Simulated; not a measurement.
**23Na NMR of paramagnetic Na3MnF6**

How far does Mn shift the 23Na and 19F resonances of Na3MnF6 at 320 K?

Main program and level: unnamed code; DFT, PBEsol+U, plane-wave PAW, default files (PAW set soft_2), collinear spin, scalar-relativistic.

**1. The structure**

The structure is monoclinic, space group P2_1/c (No. 14). Conventional cell: a = 5.471 Å, b = 5.683 Å, c = 9.670 Å, α = 90.00°, β = 123.41°, γ = 90.00°. Mn has 6 F at 1.86 to 2.09 Å nearest. Nearest to Na lie 8 F at 2.23 to 2.88 Å. Nearest to Na lie 6 F at 2.23 to 2.31 Å. Nearest to F lie 1 Mn at 1.89 Å and 4 Na at 2.31 to 2.88 Å. F has 1 Mn at 1.86 Å and 4 Na at 2.28 to 2.88 Å nearest. Nearest to F lie 1 Mn at 2.09 Å and 3 Na at 2.23 to 2.27 Å. Farther neighbours and most contacts between anions are not listed.

The cell is an entry of the Crystallography Open Database; it need not be the form that is stable at ambient conditions. The atoms were relaxed beforehand at this level of theory at fixed cell, with all moments parallel.

**2. Saturated spin state**

With all Mn moments parallel, the spin density at each nucleus is that of the fully magnetised paramagnet. A Hubbard U holds the open shell closer to the ion than the plain functional does, which changes how much spin reaches the ligands.

Contents of input.yaml:

```yaml
crystal:
  lattice:
    - [5.4709, 0.0, 0.0]
    - [0.0, 5.683, 0.0]
    - [-5.3249278758, 0.0, 8.0720802585]
  atoms:
    - { symbol: Mn, position: [0.0, 0.0, 0.0], spin: 4.0 }
    - { symbol: Mn, position: [0.0, 0.5, 0.5], spin: 4.0 }
    - { symbol: Na, position: [0.7591345769, 0.0571752648, 0.2503541499] }
    - { symbol: Na, position: [0.2408654231, 0.5571752648, 0.2496458501] }
    - { symbol: Na, position: [0.2408654231, 0.9428247352, 0.7496458501] }
    - { symbol: Na, position: [0.7591345769, 0.4428247352, 0.7503541499] }
    - { symbol: Na, position: [0.5, 0.0, 0.5] }
    - { symbol: Na, position: [0.5, 0.5, 0.0] }
    - { symbol: F, position: [0.0932683951, 0.7223282405, 0.9308887265] }
    - { symbol: F, position: [0.9067316049, 0.2223282405, 0.5691112735] }
    - { symbol: F, position: [0.9067316049, 0.2776717595, 0.0691112735] }
    - { symbol: F, position: [0.0932683951, 0.7776717595, 0.4308887265] }
    - { symbol: F, position: [0.7780854983, 0.8283930557, 0.0572809313] }
    - { symbol: F, position: [0.2219145017, 0.3283930557, 0.4427190687] }
    - { symbol: F, position: [0.2219145017, 0.1716069443, 0.9427190687] }
    - { symbol: F, position: [0.7780854983, 0.6716069443, 0.5572809313] }
    - { symbol: F, position: [0.3613913808, 0.9360503644, 0.2392184651] }
    - { symbol: F, position: [0.6386086192, 0.4360503644, 0.2607815349] }
    - { symbol: F, position: [0.6386086192, 0.0639496356, 0.7607815349] }
    - { symbol: F, position: [0.3613913808, 0.5639496356, 0.7392184651] }
magnetization:
  spin_polarized: true
kpoints:
  mp_grid: { grid: [5, 4, 3] }
scf:
  lower_state_search: "off"
  occupations: { method: fermi_dirac, width: 0.02 }
hamiltonian:
  xc: pbesol
  hubbard: [{ species: Mn, l: d, u_eff: 3.9 }]
output:
  efg:
    contact_densities: true
    quadrupole_moments_barn: { Mn: 0.33, Na: 0.104 }
  forces: false
  write_density: true
  write_potential: true
  elf: true
  volumetric_format: npy
```

Command:

```
dft run input.yaml --threads 4 --pin off --max-ram 16384MiB --backend cpu --events-out ev --progress --plain --runs-dir out
```

Numbers of over 12 decimals in the logs are rounded to 6 here.

The program printed:

```text
[a pick of lines, long numbers rounded; other set-up, energy and force rows are left out]
Functional definition: PBEsol
Crystal: 20 atoms, lattice volume = 250.970 Å³
Basis set: ecut = 420 eV, 4931 PW (Γ)
Symmetry: 4 space group operations
Magnetic group: BNS 14.75 (UNI 82), of the structure as read, at distance tolerance 6.3e-5 Å
k-points: 24 of 60
Functional: x = pbesol(κ = 0.804, μ = 0.123457), c = pbesol(β = 0.046)
SCF iter   1: F=—  HF=-26255.192283 eV  |F-HF|=—  |Δ(HF+E_count)|=         —  Δρ=2.97e-1 (↑1.50e-1 ↓2.97e-1)  dr2=4.72e2  dr2_m=1.75e1  M=3.406 μB ∫|m|=3.843 μB  β_m=0.30  ethr=3.10e-3  ⟨swp⟩=5.3  Hψ=18368  notcnv=0  defer=152
preconditioner: auto → Kerker (q_TF=auto, 2.552 Å⁻¹)  [metal: Δε(μ)=0.001 eV  Ē_g=19.779 eV  σ=0.020 eV  W_gap=0.02  n_scr=66 (ndim 8)  ℏωp=27.7 eV  f_vac=0.007  D(μ)=39.15/eV (n_scr^D=656)]
SCF iter   2: F=—  HF=-26219.405048 eV  |F-HF|=—  |Δ(HF+E_count)|=    3.58e1  Δρ=6.26e-2 (↑6.26e-2 ↓6.10e-2)  dr2=2.28e1  dr2_m=8.44e-1  M=8.000 μB ∫|m|=8.369 μB  β_m=0.30  ethr=3.10e-3  ⟨swp⟩=4.7  Hψ=15404  notcnv=0  defer=662
preconditioner: auto → Resta (q_TF=auto, 2.552 Å⁻¹)  ε∞=4.1  [insulator: Δε(μ)=0.787 eV  Ē_g=11.891 eV  σ=0.020 eV  W_gap=1.00  n_scr=66 (ndim 8)  ℏωp=21.0 eV  f_vac=0.007  D(μ)=0.00/eV (n_scr^D=0)  ε∞_Penn≈4.1]
SCF iter   3: F=—  HF=-26215.702580 eV  |F-HF|=—  |Δ(HF+E_count)|=    3.70e0  Δρ=4.01e-2 (↑3.50e-2 ↓4.01e-2)  dr2=9.21e0  dr2_m=5.44e-1  M=8.000 μB ∫|m|=8.426 μB  β_m=0.30  ethr=3.10e-3  ⟨swp⟩=3.3  Hψ=10484  notcnv=0  defer=698
SCF iter   4: F=—  HF=-26214.612469 eV  |F-HF|=—  |Δ(HF+E_count)|=    1.09e0  Δρ=2.47e-2 (↑2.13e-2 ↓2.47e-2)  dr2=3.67e0  dr2_m=3.73e-1  M=8.000 μB ∫|m|=8.474 μB  β_m=0.50  ethr=3.10e-3  ⟨swp⟩=3.1  Hψ=10249  notcnv=0  defer=763
SCF iter   5: F=—  HF=-26214.340361 eV  |F-HF|=—  |Δ(HF+E_count)|=   2.72e-1  Δρ=9.89e-3 (↑8.66e-3 ↓9.89e-3)  dr2=8.32e-1  dr2_m=3.68e-2  M=8.000 μB ∫|m|=8.421 μB  β_m=0.60  ethr=2.18e-3  ⟨swp⟩=3.5  Hψ=8687  notcnv=0  defer=763
SCF iter   6: F=—  HF=-26214.213552 eV  |F-HF|=—  |Δ(HF+E_count)|=   1.27e-1  Δρ=3.13e-3 (↑2.58e-3 ↓3.13e-3)  dr2=6.23e-2  dr2_m=3.03e-3  M=8.000 μB ∫|m|=8.385 μB  β_m=0.66  ethr=4.95e-4  ⟨swp⟩=4.0  Hψ=8990  notcnv=0  defer=763
SCF iter   7: F=—  HF=-26214.215383 eV  |F-HF|=—  |Δ(HF+E_count)|=   1.83e-3  Δρ=1.31e-3 (↑1.31e-3 ↓1.25e-3)  dr2=1.17e-2  dr2_m=1.01e-3  M=8.000 μB ∫|m|=8.365 μB  β_m=0.77  ethr=3.71e-5  ⟨swp⟩=2.5  Hψ=7644  notcnv=0  defer=765
SCF iter   8: F=—  HF=-26214.222214 eV  |F-HF|=—  |Δ(HF+E_count)|=   6.83e-3  Δρ=5.97e-4 (↑4.38e-4 ↓5.97e-4)  dr2=2.49e-3  dr2_m=5.04e-5  M=8.000 μB ∫|m|=8.358 μB  β_m=0.87  ethr=6.97e-6  ⟨swp⟩=2.1  Hψ=7675  notcnv=0  defer=765
SCF iter   9: F=—  HF=-26214.222999 eV  |F-HF|=—  |Δ(HF+E_count)|=   7.85e-4  Δρ=2.85e-4 (↑2.85e-4 ↓2.83e-4)  dr2=4.49e-4  dr2_m=1.22e-6  M=8.000 μB ∫|m|=8.355 μB  β_m=0.77  ethr=1.48e-6  ⟨swp⟩=2.0  Hψ=8101  notcnv=0  defer=765
SCF iter  10: F=—  HF=-26214.222964 eV  |F-HF|=—  |Δ(HF+E_count)|=   3.53e-5  Δρ=9.77e-5 (↑9.75e-5 ↓9.77e-5)  dr2=6.56e-5  dr2_m=4.78e-7  M=8.000 μB ∫|m|=8.354 μB  β_m=0.77  ethr=2.67e-7  ⟨swp⟩=2.1  Hψ=8245  notcnv=0  defer=765
SCF iter  11: F=—  HF=-26214.222949 eV  |F-HF|=—  |Δ(HF+E_count)|=   1.54e-5  Δρ=3.56e-5 (↑3.56e-5 ↓3.02e-5)  dr2=9.32e-6  dr2_m=7.83e-8  M=8.000 μB ∫|m|=8.354 μB  β_m=0.88  ethr=3.90e-8  ⟨swp⟩=2.0  Hψ=7424  notcnv=0  defer=765
SCF iter  12: F=—  HF=-26214.222958 eV  |F-HF|=—  |Δ(HF+E_count)|=   9.31e-6  Δρ=3.57e-5 (↑3.57e-5 ↓2.14e-5)  dr2=5.93e-6  dr2_m=1.78e-7  M=8.000 μB ∫|m|=8.354 μB  β_m=0.69  ethr=5.55e-9  ⟨swp⟩=2.0  Hψ=8436  notcnv=0  defer=765
SCF iter  13: F=—  HF=-26214.222957 eV  |F-HF|=—  |Δ(HF+E_count)|=   1.26e-6  Δρ=4.75e-6 (↑4.74e-6 ↓4.75e-6)  dr2=2.16e-7  dr2_m=4.76e-9  M=8.000 μB ∫|m|=8.354 μB  β_m=0.71  ethr=3.53e-9  ⟨swp⟩=2.0  Hψ=7709  notcnv=0  defer=765
SCF iter  14: F=-26214.222957 eV  HF=-26214.222957 eV  |F-HF|=2.33e-8  |Δ(HF+E_count)|=   1.90e-7  Δρ=2.82e-6 (↑2.82e-6 ↓1.82e-6)  dr2=4.17e-8  dr2_m=1.76e-9  M=8.000 μB ∫|m|=8.354 μB  ethr=5.95e-11  ⟨swp⟩=10.4  Hψ=21292  notcnv=0
SCF 1 converged in 14 iterations: F = -26214.222957 eV  dr2 = 4.17e-8
SCF converged after 14 iterations
Magnetization: 8.0000 μB (88.0000 up, 80.0000 down)
Absolute magnetization: 8.3738 μB (∫|ρ↑−ρ↓|, with the PAW one-centre terms)
Per-site moments (μB) at R_I (Å): [(3.271018, 0.768681), (3.271018, 0.768681), (0.000419709, 0.918903), (0.000419709, 0.918903), (0.000419709, 0.918903), (0.000419709, 0.918903), (0.000893595, 0.918739), (0.000893595, 0.918739), (0.00363168, 0.779690), (0.00363168, 0.779690), (0.00363168, 0.779690), (0.00363168, 0.779690), (0.00013042, 0.768681), (0.00013042, 0.768681), (0.00013042, 0.768681), (0.00013042, 0.768681), (0.055822, 0.860876), (0.055822, 0.860876), (0.055822, 0.860876), (0.055822, 0.860876)]
Free energy (F): -26214.222957 eV
Fermi energy:    4.092300 eV
--- PAW observables at the nuclei: V_zz in 10²¹ V/m², potentials from the cell's mean, atoms counted from 1 ---
  atom   1  Mn V_zz =    -8.962597   η = 0.1831   by run symmetry: allowed   C_q = -71.5158 MHz
            electrostatic potential = -3021.480365 V   contact ρ = 87587.672700 e/Å³   contact ρ_s (e/Å³): all electrons -3.504492, valence +5.021871
  atom   2  Mn V_zz =    -8.962597   η = 0.1831   by run symmetry: allowed   C_q = -71.5158 MHz
            electrostatic potential = -3021.480365 V   contact ρ = 87587.672700 e/Å³   contact ρ_s (e/Å³): all electrons -3.504492, valence +5.021871
  atom   3  Na V_zz =    +0.915696   η = 0.7589   by run symmetry: allowed   C_q = +2.3027 MHz
            electrostatic potential = -976.848199 V   contact ρ = 5875.719690 e/Å³   contact ρ_s (e/Å³): all electrons +0.019608, valence +0.019151
  atom   4  Na V_zz =    +0.915696   η = 0.7589   by run symmetry: allowed   C_q = +2.3027 MHz
            electrostatic potential = -976.848199 V   contact ρ = 5875.719690 e/Å³   contact ρ_s (e/Å³): all electrons +0.019608, valence +0.019151
  atom   5  Na V_zz =    +0.915696   η = 0.7589   by run symmetry: allowed   C_q = +2.3027 MHz
            electrostatic potential = -976.848199 V   contact ρ = 5875.719690 e/Å³   contact ρ_s (e/Å³): all electrons +0.019608, valence +0.019151
  atom   6  Na V_zz =    +0.915696   η = 0.7589   by run symmetry: allowed   C_q = +2.3027 MHz
            electrostatic potential = -976.848199 V   contact ρ = 5875.719690 e/Å³   contact ρ_s (e/Å³): all electrons +0.019608, valence +0.019151
  atom   7  Na V_zz =    -0.949699   η = 0.2362   by run symmetry: allowed   C_q = -2.3882 MHz
            electrostatic potential = -977.197036 V   contact ρ = 5875.877690 e/Å³   contact ρ_s (e/Å³): all electrons +0.037679, valence +0.037079
  atom   8  Na V_zz =    -0.949699   η = 0.2362   by run symmetry: allowed   C_q = -2.3882 MHz
            electrostatic potential = -977.197036 V   contact ρ = 5875.877690 e/Å³   contact ρ_s (e/Å³): all electrons +0.037679, valence +0.037079
  atom   9  F  V_zz =    +9.461871   η = 0.0297   by run symmetry: allowed
            electrostatic potential = -734.599774 V   contact ρ = 3109.148920 e/Å³   contact ρ_s (e/Å³): all electrons +0.114463, valence +0.128763
  atom  10  F  V_zz =    +9.461871   η = 0.0297   by run symmetry: allowed
            electrostatic potential = -734.599774 V   contact ρ = 3109.148920 e/Å³   contact ρ_s (e/Å³): all electrons +0.114463, valence +0.128763
  atom  11  F  V_zz =    +9.461871   η = 0.0297   by run symmetry: allowed
            electrostatic potential = -734.599774 V   contact ρ = 3109.148920 e/Å³   contact ρ_s (e/Å³): all electrons +0.114463, valence +0.128763
  atom  12  F  V_zz =    +9.461871   η = 0.0297   by run symmetry: allowed
            electrostatic potential = -734.599774 V   contact ρ = 3109.148920 e/Å³   contact ρ_s (e/Å³): all electrons +0.114463, valence +0.128763
  atom  13  F  V_zz =    +9.780946   η = 0.0505   by run symmetry: allowed
            electrostatic potential = -734.453269 V   contact ρ = 3109.177046 e/Å³   contact ρ_s (e/Å³): all electrons +0.066659, valence +0.071580
  atom  14  F  V_zz =    +9.780946   η = 0.0505   by run symmetry: allowed
            electrostatic potential = -734.453269 V   contact ρ = 3109.177046 e/Å³   contact ρ_s (e/Å³): all electrons +0.066659, valence +0.071580
  atom  15  F  V_zz =    +9.780946   η = 0.0505   by run symmetry: allowed
            electrostatic potential = -734.453269 V   contact ρ = 3109.177046 e/Å³   contact ρ_s (e/Å³): all electrons +0.066659, valence +0.071580
  atom  16  F  V_zz =    +9.780946   η = 0.0505   by run symmetry: allowed
            electrostatic potential = -734.453269 V   contact ρ = 3109.177046 e/Å³   contact ρ_s (e/Å³): all electrons +0.066659, valence +0.071580
  atom  17  F  V_zz =    +4.078970   η = 0.2637   by run symmetry: allowed
            electrostatic potential = -735.628501 V   contact ρ = 3108.816323 e/Å³   contact ρ_s (e/Å³): all electrons +0.487219, valence +0.619816
  atom  18  F  V_zz =    +4.078970   η = 0.2637   by run symmetry: allowed
            electrostatic potential = -735.628501 V   contact ρ = 3108.816323 e/Å³   contact ρ_s (e/Å³): all electrons +0.487219, valence +0.619816
  atom  19  F  V_zz =    +4.078970   η = 0.2637   by run symmetry: allowed
            electrostatic potential = -735.628501 V   contact ρ = 3108.816323 e/Å³   contact ρ_s (e/Å³): all electrons +0.487219, valence +0.619816
  atom  20  F  V_zz =    +4.078970   η = 0.2637   by run symmetry: allowed
            electrostatic potential = -735.628501 V   contact ρ = 3108.816323 e/Å³   contact ρ_s (e/Å³): all electrons +0.487219, valence +0.619816
--- Band table (eV; the first three rows and the last of 48) ---
  k-point 0 ↑: bands = ["-77.9312", "-77.9312", "-46.9624", "-46.9624", "-46.8836", "-46.8836", "-46.3938", "-46.3938", "-45.4149", "-45.4145", "-45.4142", "-45.4137", "-45.1278", "-45.1277", "-19.0048", "-18.9911", "-18.7125", "-18.7124", "-18.5363", "-18.5361", "-18.4852", "-18.4649", "-17.9709", "-17.9206", "-17.9171", "-17.8534", "-17.5291", "-17.5079", "-17.5010", "-17.4969", "-17.4918", "-17.4736", "-17.4640",  [...]
  k-point 1 ↑: bands = ["-77.9312", "-77.9312", "-46.9624", "-46.9624", "-46.8836", "-46.8836", "-46.3938", "-46.3938", "-45.4148", "-45.4146", "-45.4141", "-45.4138", "-45.1278", "-45.1277", "-19.0023", "-18.9954", "-18.7074", "-18.7069", "-18.5489", "-18.5465", "-18.4730", "-18.4649", "-17.9979", "-17.9897", "-17.8415", "-17.8266", "-17.5242", "-17.5132", "-17.4998", "-17.4960", "-17.4848", "-17.4695", "-17.4646",  [...]
  k-point 2 ↑: bands = ["-77.9312", "-77.9312", "-46.9624", "-46.9624", "-46.8836", "-46.8836", "-46.3938", "-46.3938", "-45.4147", "-45.4145", "-45.4143", "-45.4139", "-45.1278", "-45.1277", "-19.0129", "-19.0071", "-18.6917", "-18.6702", "-18.5700", "-18.5066", "-18.5006", "-18.4724", "-17.9850", "-17.9494", "-17.9055", "-17.8606", "-17.5231", "-17.5011", "-17.4974", "-17.4867", "-17.4668", "-17.4641", "-17.4513",  [...]
  k-point 23 ↓: bands = ["-73.6908", "-73.6908", "-45.4139", "-45.4139", "-45.4134", "-45.4134", "-45.1268", "-45.1268", "-43.1212", "-43.1212", "-42.9199", "-42.9199", "-41.7461", "-41.7461", "-18.8870", "-18.8870", "-18.7013", "-18.7013", "-18.5357", "-18.5357", "-18.4794", "-18.4794", "-17.9304", "-17.9304", "-17.7600", "-17.7600", "-17.5045", "-17.5045", "-17.4884", "-17.4884", "-17.4724", "-17.4724", "-17.4667", [...]
Occupation matrices written to <dir>
```

Wall time 42 s (4 threads of Arm Neoverse V1, shared host); peak memory 1.6 GiB; 2.7 min of CPU time.

The cell holds 8.00 μB on 2 Mn, so S = 2.00. The contact field is B = (2μ₀/3) μB ρ_s, 7.769 T for 1 e/Å³, and A_iso = γB/(2πS) sums over all ions. The valence part leaves out the polarisation of the shells that the files keep in the core (H has none; for Li and Na most or all inner electrons count as valence):

```
 site  atom  atoms in cell                                                                       links to Mn  field (T)  valence part (T)  A_iso (MHz)
Na(1)     3              4  4 Mn through links of 82 to 89° (2), 92 to 95° (3), 106 to 108° (2) and 126° (1)      0.152             0.149        0.858
Na(2)     7              2                                             6 Mn through links of 139 to 145° (6)      0.293             0.288         1.65
 F(1)     9              4                                                          bonded to 1 Mn at 1.89 Å      0.889              1.00         17.8
 F(2)    13              4                                                          bonded to 1 Mn at 1.86 Å      0.518             0.556         10.4
 F(3)    17              4                                                          bonded to 1 Mn at 2.09 Å       3.79              4.82         75.9
```

Spin density in the bc plane at fractional x = 0.222, with atoms of Na and F within 0.2 Å of it.

Ten even steps from '_' (-0.07 e/Å³) to '@' (0.12 e/Å³), each cell a mean:
```
--::__====------------====----==
--==++------------------==------
--====--------------------------
--------------------------------
--------------------------------
--------------------------------
------------------==------------
------------------==------------
----------====++====------------
----------==**%%%%**==----------
----------==++%%@@##++----------
--------------++**++==--====----
------==++::..--====----====----
------------==----------==------
------------==------------------
--------------------------------
--------------------------------
--------------------------------
------------------------------==
------------------------------==
++++==----------------------====
@@##++==------------------==++##
@@##==--------------------==**@@
**==------------------==----==**
```
Columns run along b (5.7 Å), rows up along c (9.7 Å). Atoms in or near the plane, at fractional coordinates: Na at (0.56, 0.25), Na at (0.94, 0.75), F at (0.33, 0.44), F at (0.17, 0.94).

(Part 1 of 2 ends here.)

[Logs are printed without paths, hosts, clocks, repeated set-up lines and the standing remarks that a program may print on its own settings, such as how far it seeks lower states.]

[Hosts, paths, dates, database ids (printed as entryN), source tags and the programs' standing remarks are cut or masked in the printed files.]
